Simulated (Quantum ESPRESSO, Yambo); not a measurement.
A series of runs on TiO2 (Anatase).

```
Ti O
1.0
    -1.89210    1.89210    4.75730
     1.89210   -1.89210    4.75730
     1.89210    1.89210   -4.75730
Ti O
2 4
Direct
  0.00000 0.00000 0.00000
  0.75000 0.25000 0.50000
  0.20810 0.20810 0.00000
  0.95810 0.45810 0.50000
  0.54190 0.04190 0.50000
  0.79190 0.79190 0.00000
```

The cell and positions come from the Crystallography Open Database and are kept as given unless a step says otherwise.

G0W0 on PBE (4×4×4 mesh, Godby-Needs plasmon pole) with the screening cutoff raised and the other setting held. Program: Yambo 5.3.0.

| run | 1000 × cutoff^(−3/2) (eV^(−3/2)) | G0W0 gap (eV) |
| --- | --- | --- |
| 95 bands, screening to 204.1 eV | 0.343 | 3.718 |
| 95 bands, screening to 163.3 eV | 0.4792 | 3.717 |
| 95 bands, screening to 54.4 eV | 2.492 | 3.786 |

Fit the values against 1000 × cutoff^(−3/2) by a straight line and predict the withheld run, 95 bands, screening to 81.6 eV (1000 × cutoff^(−3/2) = 1.357). How good is the prediction?

Least squares: the means are x = 1.105 and y = 3.740 eV; Σ(x − x̄)(y − ȳ) = 0.09423 and Σ(x − x̄)² = 2.897, so the slope is 0.03253.

G0W0: 3.705 +0.0325 x eV, with an r.m.s. residual of 0.002 eV. It predicts 3.749 eV; the run gave 3.722 eV, a miss of −0.027 eV, 39 % of the range of the series. The form is too simple for this series: the cheapest rung is not yet where the law holds.

With all rows in place the slope between neighbours lies between -0.006848 and +0.05587, so the series is no line and its intercept is not to be trusted.

Bands and cutoff are coupled, so one setting never gives the basis limit.

Limits: not at the basis limit.

Wall times in the study that this comes from, which may hold more runs than are used here (PBE, TiO2, 6 atoms, cutoff 76 Ry), on shared hosts:

| program | run | k-mesh | bands | hardware | wall time |
| --- | --- | --- | --- | --- | --- |
| Quantum ESPRESSO's pw.x | SCF | 8×8×8 | – | 4 MPI ranks of Arm Neoverse V1 | 2.3 min |
| Quantum ESPRESSO's pw.x | states at fixed density | 4×4×4 | 308 | 4 MPI ranks of Arm Neoverse V1 | 2.1 min |

Each time is that of one step. Some steps read the files of earlier runs, which need not all be listed here.

[Paths, hosts, dates, memory and timing lines, banners, echoed tables and standing remarks are left out of the program output.]

[Logs are printed without paths, hosts, clocks, repeated set-up lines and the standing remarks that a program may print on its own settings, such as how far it seeks lower states.]

[Runs of the session that timed out or met a known fault of the program may be left out.]

[Hosts, paths, dates, database ids (printed as entryN), source tags and the programs' standing remarks are cut or masked in the printed files.]

[This study's Quantum ESPRESSO runs used version 7.5.]
